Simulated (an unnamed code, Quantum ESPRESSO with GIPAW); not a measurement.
# Working through the 13C shielding tensor of CaC2

A GIPAW calculation (PBE, plane-wave PAW, Quantum ESPRESSO with GIPAW in a patched development version; no macroscopic shape term) gives this shielding tensor, in ppm and Cartesian axes, for one C site of CaC2 (atom 2; 1 C neighbour; site symmetry 3m):

```
   -148.41        0.00        0.00
      0.00     -148.41        0.00
      0.00        0.00      200.47
```

The cell is the R-3m form of a database entry, atoms relaxed, static and at 0 K.

Reference lines, from the same functional and files: 13C: δ = (172.7 − σ) / 1.041, zero at TMS, fitted to 5 measured values, from C, C3H4O4 and SiC, with a scatter of 1.3 ppm r.m.s., with σ taken with the shape term of a sphere (5.8 ppm here). Kinds of site that fitted badly were split off after the misses were seen, so the scatter is that of the points kept.

**Task.** Find the isotropic shielding, the principal values, span and skew, and the reduced anisotropy and asymmetry, and turn them into shifts.

1. The isotropic value is a third of the trace: (-148.41 − 148.41 + 200.47) / 3 = -32.1 ppm.

2. Line positions depend to first order on the symmetric part alone, (σ + σᵀ)/2, which here differs from the tensor by rounding at most. Less the isotropic value it is

```
   -116.29        0.00        0.00
      0.00     -116.29        0.00
      0.00        0.00      232.59
```

3. For this traceless matrix D, let p = tr(D²)/6 = 13524 and q = det(D)/2 = 1572767. With φ = arccos(q / p^(3/2)) / 3 = 0.00°, the eigenvalues are 2√p cos(φ + 120°·m): 232.6, -116.3 and -116.3. So σ11 = -148.4, σ22 = -148.4 and σ33 = 200.5 ppm.

4. Span Ω = σ33 − σ11 = 348.9 ppm. Skew κ = 3(σ_iso − σ22)/Ω = 1.00.

5. In the Haeberlen order, zz is the value farthest from σ_iso (200.5), yy the nearest (-148.4). The reduced anisotropy is σ_zz − σ_iso = 232.6 ppm and η = (σ_yy − σ_xx)/(σ_zz − σ_iso) = 0.00. η = 0 and κ = ±1 follow from the axis through the site.

6. On the shift scale δ = (172.7 − σ − 5.8) / 1.041: δ_iso = 191.2 ppm, δ11 = 302.9, δ22 = 302.9, δ33 = -32.2 ppm. From the shielding alone, a static powder pattern of a rigid site has its edges at δ11 and δ33 and its peak at δ22. The line's scatter, 1.3 ppm, is the least error to expect on δ_iso. The slope was fitted to isotropic values, so its use on principal values is an assumption. The sphere's term is a rough estimate taken as isotropic; its anisotropy can move the principal values by a few ppm, most in hexagonal and trigonal cells, where this build's susceptibility is unreliable.

Wall times in the study that this comes from, which may hold more runs than are used here (PBE, CaC2, 3 atoms, k-mesh 7×7×7, cutoff 55 Ry), all on 2 MPI ranks of Arm Neoverse V2, shared host:

| program | run | wall time |
| --- | --- | --- |
| Quantum ESPRESSO's pw.x | SCF | 27 s |
| Quantum ESPRESSO's gipaw.x | NMR shieldings | 6.4 min |

Each time is that of one step. Some steps read the files of earlier runs, which need not all be listed here.

[Banner, clock, file and message-heading lines were taken out of the pw.x and gipaw.x logs.]

[Logs are printed without paths, hosts, clocks, repeated set-up lines and the standing remarks that a program may print on its own settings, such as how far it seeks lower states.]

[Hosts, paths, dates, database ids (printed as entryN), source tags and the programs' standing remarks are cut or masked in the printed files.]

[This study's Quantum ESPRESSO runs used a patched development version (8.0dev).]
